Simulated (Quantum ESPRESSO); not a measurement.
# NaI (Fm-3m): phonons against volume, part 4 of 8

Wanted: mode Grüneisen parameters of NaI and a free-energy fit over volumes.

Measurements to reproduce:
- volume expansion coefficient 135 1e-6/K near room temperature (given in “Descriptors for thermal expansion in solids”, 2017, arXiv:1701.03966)

Quantum ESPRESSO 7.5; DFT PBE, scalar-relativistic, plane waves, GBRV ultrasoft pseudopotentials.

So far. Step 3 (Finding the static equilibrium): After the last step pw.x solved the final cell once more on a basis chosen for it, which moves the energy without moving the atoms. Step 4 (Ground state at this cell): On a basis chosen for the relaxed cell the pressure is 0 GPa, small enough for phonons.

### Step 5. Zone-centre response

In a polar crystal the Born charges and ε∞ give the long-range dipole term that a finite supercell misses.

ph.in reads:

```
phonons
&inputph
   prefix = 'x'
   outdir = './tmp'
   fildyn = 'x.dyn'
   tr2_ph = 1.0d-18
   epsil = .true.
/
0.000000000 0.000000000 0.000000000
```

scf.in reads:

```
&control
   calculation = 'scf'
   prefix = 'x'
   outdir = './tmp'
   pseudo_dir = './pseudo'
   tprnfor = .true.
   tstress = .true.
/
&system
   ibrav = 0
   nat = 2
   ntyp = 2
   ecutwfc = 45.0
   ecutrho = 270.0
   occupations = 'fixed'
   nbnd = 10
/
&electrons
   conv_thr = 1.0d-12
   mixing_beta = 0.7
   electron_maxstep = 100
/
ATOMIC_SPECIES
 Na     22.9898  Na.upf
 I     126.9045  I.upf
CELL_PARAMETERS angstrom
     0.000000000    3.267014140    3.267014140
     3.267014140    0.000000000    3.267014140
     3.267014140    3.267014140    0.000000000
ATOMIC_POSITIONS crystal
 Na     0.000000000   0.000000000   0.000000000
 I      0.500000000   0.500000000   0.500000000
K_POINTS automatic
 6 6 6 0 0 0
```

Command:

```console
OMP_NUM_THREADS=1 mpirun -n 4 ph.x -nk 4 -in ph.in > ph.out
```

The program printed:

```text
[banner, memory and clock lines left out]
Program PHONON v.7.5

     ./tmp/x.save/

     IMPORTANT: XC functional enforced from input :
     Exchange-correlation= PBE
                           (   1   4   3   4   0   0   0)
     Any further DFT definition will be discarded
     Please, verify this is what you really want

     G-vector sticks info

     Check: negative core charge=   -0.000002
     Reading collected, re-writing distributed wavefunctions in ./tmp/

     Number and degeneracy of irreps per q-point
       N         xq(1)         xq(2)         xq(3)   N irreps
       1   0.000000000   0.000000000   0.000000000       2
        3   3

     Calculation of q =    0.0000000   0.0000000   0.0000000

     phonons

     bravais-lattice index     =            0
     lattice parameter (alat)  =       8.7310  a.u.
     unit-cell volume          =     470.6300 (a.u.)^3
     number of atoms/cell      =            2
     number of atomic types    =            2
     kinetic-energy cut-off    =      45.0000  Ry
     charge density cut-off    =     270.0000  Ry
     convergence threshold     =      1.0E-18
     beta                      =       0.7000
     number of iterations used =            4
     Exchange-correlation= PBE
                           (   1   4   3   4   0   0   0)

     celldm(1)=    8.73102  celldm(2)=    0.00000  celldm(3)=    0.00000
     celldm(4)=    0.00000  celldm(5)=    0.00000  celldm(6)=    0.00000

     crystal axes: (cart. coord. in units of alat)
               a(1) = (  0.0000  0.7071  0.7071 )
               a(2) = (  0.7071  0.0000  0.7071 )
               a(3) = (  0.7071  0.7071  0.0000 )

     reciprocal axes: (cart. coord. in units 2 pi/alat)
               b(1) = ( -0.7071  0.7071  0.7071 )
               b(2) = (  0.7071 -0.7071  0.7071 )
               b(3) = (  0.7071  0.7071 -0.7071 )

     Atoms inside the unit cell:

     Cartesian axes

     site n.  atom      mass           positions (alat units)
        1  Na     22.9898   tau(    1) = (    0.00000    0.00000    0.00000  )
        2  I     126.9045   tau(    2) = (    0.70711    0.70711    0.70711  )

     Computing dynamical matrix for
                    q = (   0.0000000   0.0000000   0.0000000 )

     49 Sym.Ops. (with q -> -q+G )

     G cutoff =  521.3553  (  35149 G-vectors)     FFT grid: ( 45, 45, 45)
     G cutoff =  347.5702  (  19195 G-vectors)  smooth grid: ( 40, 40, 40)
     number of k points=    16
                       cart. coord. in units 2pi/alat
        k(    1) = (   0.0000000   0.0000000   0.0000000), wk =   0.0092593
        k(    2) = (   0.1178511   0.1178511  -0.1178511), wk =   0.0740741
        k(    3) = (   0.2357023   0.2357023  -0.2357023), wk =   0.0740741
        k(    4) = (  -0.3535534  -0.3535534   0.3535534), wk =   0.0370370
        k(    5) = (   0.2357023   0.0000000  -0.0000000), wk =   0.0555556
        k(    6) = (   0.3535534   0.1178511  -0.1178511), wk =   0.2222222
        k(    7) = (  -0.2357023  -0.4714045   0.4714045), wk =   0.2222222
        k(    8) = (  -0.1178511  -0.3535534   0.3535534), wk =   0.2222222
        k(    9) = (   0.0000000  -0.2357023   0.2357023), wk =   0.1111111
        k(   10) = (   0.4714045   0.0000000  -0.0000000), wk =   0.0555556
        k(   11) = (  -0.1178511  -0.5892557   0.5892557), wk =   0.2222222
        k(   12) = (  -0.0000000  -0.4714045   0.4714045), wk =   0.1111111
        k(   13) = (  -0.7071068   0.0000000   0.0000000), wk =   0.0277778
        k(   14) = (  -0.2357023  -0.4714045   0.7071068), wk =   0.2222222
        k(   15) = (  -0.1178511  -0.3535534   0.5892557), wk =   0.2222222
        k(   16) = (  -0.7071068   0.2357023   0.0000000), wk =   0.1111111

     PseudoPot. # 1 for Na read from file:
     ./pseudo/Na.upf
     Pseudo is Ultrasoft, Zval =  9.0
     Using radial grid of  819 points,  5 beta functions with:
                l(1) =   0
                l(2) =   0
                l(3) =   1
                l(4) =   1
                l(5) =   2
     Q(r) pseudized with  8 coefficients,  rinner =    1.250   1.250   1.250
                                                       1.250   1.250

     PseudoPot. # 2 for I  read from file:
     ./pseudo/I.upf
     Pseudo is Ultrasoft + core correction, Zval =  7.0
     Using radial grid of  893 points,  6 beta functions with:
                l(1) =   0
                l(2) =   0
                l(3) =   1
                l(4) =   1
                l(5) =   2
                l(6) =   2
     Q(r) pseudized with  8 coefficients,  rinner =    1.500   1.500   1.500
                                                       1.500   1.500

     Mode symmetry, O_h (m-3m)  point group:

     Electric field:
     Dielectric constant
     Born effective charges as d Force / d E

     Atomic displacements:
     There are    2 irreducible representations

     Representation     1      3 modes -  To be done

     Representation     2      3 modes -  To be done

     Alpha used in Ewald sum =   2.7000

     Electric Fields Calculation

      thresh= 1.000E-02 alpha_mix =  0.700 |ddv_scf|^2 =  2.246E-07

      thresh= 4.739E-05 alpha_mix =  0.700 |ddv_scf|^2 =  2.150E-08

      thresh= 1.466E-05 alpha_mix =  0.700 |ddv_scf|^2 =  1.443E-09

      thresh= 3.799E-06 alpha_mix =  0.700 |ddv_scf|^2 =  2.042E-12

      thresh= 1.429E-07 alpha_mix =  0.700 |ddv_scf|^2 =  9.472E-15

      thresh= 9.732E-09 alpha_mix =  0.700 |ddv_scf|^2 =  3.398E-16

      thresh= 1.843E-09 alpha_mix =  0.700 |ddv_scf|^2 =  4.500E-18

      thresh= 2.121E-10 alpha_mix =  0.700 |ddv_scf|^2 =  4.811E-20

     End of electric fields calculation

          Dielectric constant in cartesian axis

          (       3.356726600      -0.000000000       0.000000000 )
          (      -0.000000000       3.356726600      -0.000000000 )
          (       0.000000000      -0.000000000       3.356726600 )

          Effective charges (d Force / dE) in cartesian axis without acoustic sum rule applied (asr)

           atom    1  Na    Mean Z*:        1.21238
      Ex  (        1.21238       -0.00000       -0.00000 )
      Ey  (       -0.00000        1.21238       -0.00000 )
      Ez  (       -0.00000       -0.00000        1.21238 )
           atom    2  I     Mean Z*:       -1.22008
      Ex  (       -1.22008        0.00000        0.00000 )
      Ey  (        0.00000       -1.22008       -0.00000 )
      Ez  (        0.00000       -0.00000       -1.22008 )

          Effective charges Sum: Mean:       -0.00770
             -0.00770        0.00000       -0.00000
              0.00000       -0.00770       -0.00000
             -0.00000       -0.00000       -0.00770

          Effective charges (d Force / dE) in cartesian axis with asr applied:
           atom    1  Na    Mean Z*:        1.21623
      E*x (        1.21623       -0.00000       -0.00000 )
      E*y (       -0.00000        1.21623       -0.00000 )
      E*z (       -0.00000       -0.00000        1.21623 )
           atom    2  I     Mean Z*:       -1.21623
      E*x (       -1.21623        0.00000        0.00000 )
      E*y (        0.00000       -1.21623        0.00000 )
      E*z (        0.00000        0.00000       -1.21623 )

     Representation #   1 modes #   1   2   3

     Self-consistent Calculation

      thresh= 1.000E-02 alpha_mix =  0.700 |ddv_scf|^2 =  5.311E-08

      thresh= 2.305E-05 alpha_mix =  0.700 |ddv_scf|^2 =  3.369E-09

      thresh= 5.804E-06 alpha_mix =  0.700 |ddv_scf|^2 =  2.566E-10

      thresh= 1.602E-06 alpha_mix =  0.700 |ddv_scf|^2 =  3.598E-12

      thresh= 1.897E-07 alpha_mix =  0.700 |ddv_scf|^2 =  2.028E-14

      thresh= 1.424E-08 alpha_mix =  0.700 |ddv_scf|^2 =  1.738E-16

      thresh= 1.318E-09 alpha_mix =  0.700 |ddv_scf|^2 =  1.186E-17

      thresh= 3.444E-10 alpha_mix =  0.700 |ddv_scf|^2 =  6.537E-20

     End of self-consistent calculation

     Convergence has been achieved

     Representation #   2 modes #   4   5   6

     Self-consistent Calculation

      thresh= 1.000E-02 alpha_mix =  0.700 |ddv_scf|^2 =  6.775E-07

      thresh= 8.231E-05 alpha_mix =  0.700 |ddv_scf|^2 =  1.320E-08

      thresh= 1.149E-05 alpha_mix =  0.700 |ddv_scf|^2 =  9.420E-10

      thresh= 3.069E-06 alpha_mix =  0.700 |ddv_scf|^2 =  6.294E-11

      thresh= 7.934E-07 alpha_mix =  0.700 |ddv_scf|^2 =  4.616E-13

      thresh= 6.794E-08 alpha_mix =  0.700 |ddv_scf|^2 =  1.105E-15

      thresh= 3.324E-09 alpha_mix =  0.700 |ddv_scf|^2 =  1.214E-16

      thresh= 1.102E-09 alpha_mix =  0.700 |ddv_scf|^2 =  6.115E-19

     End of self-consistent calculation

     Convergence has been achieved

     Number of q in the star =    1
     List of q in the star:
          1   0.000000000   0.000000000   0.000000000

          Dielectric constant in cartesian axis

          (       3.356726600      -0.000000000       0.000000000 )
          (      -0.000000000       3.356726600      -0.000000000 )
          (       0.000000000      -0.000000000       3.356726600 )

          Effective charges (d Force / dE) in cartesian axis without acoustic sum rule applied (asr)

           atom    1  Na    Mean Z*:        1.21238
      Ex  (        1.21238       -0.00000       -0.00000 )
      Ey  (       -0.00000        1.21238       -0.00000 )
      Ez  (       -0.00000       -0.00000        1.21238 )
           atom    2  I     Mean Z*:       -1.22008
      Ex  (       -1.22008        0.00000        0.00000 )
      Ey  (        0.00000       -1.22008       -0.00000 )
      Ez  (        0.00000       -0.00000       -1.22008 )

          Effective charges Sum: Mean:       -0.00770
             -0.00770        0.00000       -0.00000
              0.00000       -0.00770       -0.00000
             -0.00000       -0.00000       -0.00770

          Effective charges (d Force / dE) in cartesian axis with asr applied:
           atom    1  Na    Mean Z*:        1.21623
      E*x (        1.21623       -0.00000       -0.00000 )
      E*y (       -0.00000        1.21623       -0.00000 )
      E*z (       -0.00000       -0.00000        1.21623 )
           atom    2  I     Mean Z*:       -1.21623
      E*x (       -1.21623        0.00000        0.00000 )
      E*y (        0.00000       -1.21623        0.00000 )
      E*z (        0.00000        0.00000       -1.21623 )

     Diagonalizing the dynamical matrix

     q = (    0.000000000   0.000000000   0.000000000 )

 **************************************************************************
     freq (    1) =       0.089607 [THz] =       2.988980 [cm-1]
     freq (    2) =       0.089607 [THz] =       2.988980 [cm-1]
     freq (    3) =       0.089607 [THz] =       2.988980 [cm-1]
     freq (    4) =       3.103280 [THz] =     103.514269 [cm-1]
     freq (    5) =       3.103280 [THz] =     103.514269 [cm-1]
     freq (    6) =       3.103280 [THz] =     103.514269 [cm-1]
 **************************************************************************

     Mode symmetry, O_h (m-3m)  point group:

     freq (   1-   3) =          3.0  [cm-1]   --> T_1u G_15  G_4- I
     freq (   4-   6) =        103.5  [cm-1]   --> T_1u G_15  G_4- I
```

It took 81 s on 4 MPI ranks of Intel Xeon Platinum 8375C at 2.90GHz (Ice Lake), shared host.

Numbers from this step:

```
Γ frequencies : 2.99, 2.99, 2.99, 103.5, 103.5, 103.5 cm⁻¹ (negative: imaginary)
Γ symmetry    : T_1u G_15 G_4- I, T_1u G_15 G_4- I, T_1u G_15 G_4- I, T_1u G_15 G_4- I, T_1u G_15 G_4- I, T_1u G_15 G_4- I
```

ε∞:

```
3.36 0.00 0.00
0.00 3.36 0.00
0.00 0.00 3.36
```

Born charge (rows field, columns displacement), before the sum rule (e), principal values of the symmetric part by kind of site:

```csv
atom,atoms with these values,low,middle,high,mean
Na1,1,1.21,1.21,1.21,1.21
I2,1,-1.22,-1.22,-1.22,-1.22
```

In full for Na1:

```
1.21 0.00 0.00
0.00 1.21 0.00
0.00 0.00 1.21
```

The Born charges sum to zero within 0.0077 e; the rest is removed before use. Acoustic frequencies in this log differ from zero by the error of the sum rule, which ph.x does not impose.

(Part 4 of 8 ends here.)

[Logs are printed without paths, hosts, clocks, repeated set-up lines and the standing remarks that a program may print on its own settings, such as how far it seeks lower states.]

[Hosts, paths, dates, database ids (printed as entryN), source tags and the programs' standing remarks are cut or masked in the printed files.]

[A step with changed settings may run another functional than the one named; its input shows which.]

[Pressures of single members of a volume series are the stress at the run's cutoff; with an incomplete basis they can lie off −dE/dV of the same runs, and they are not shown converged.]
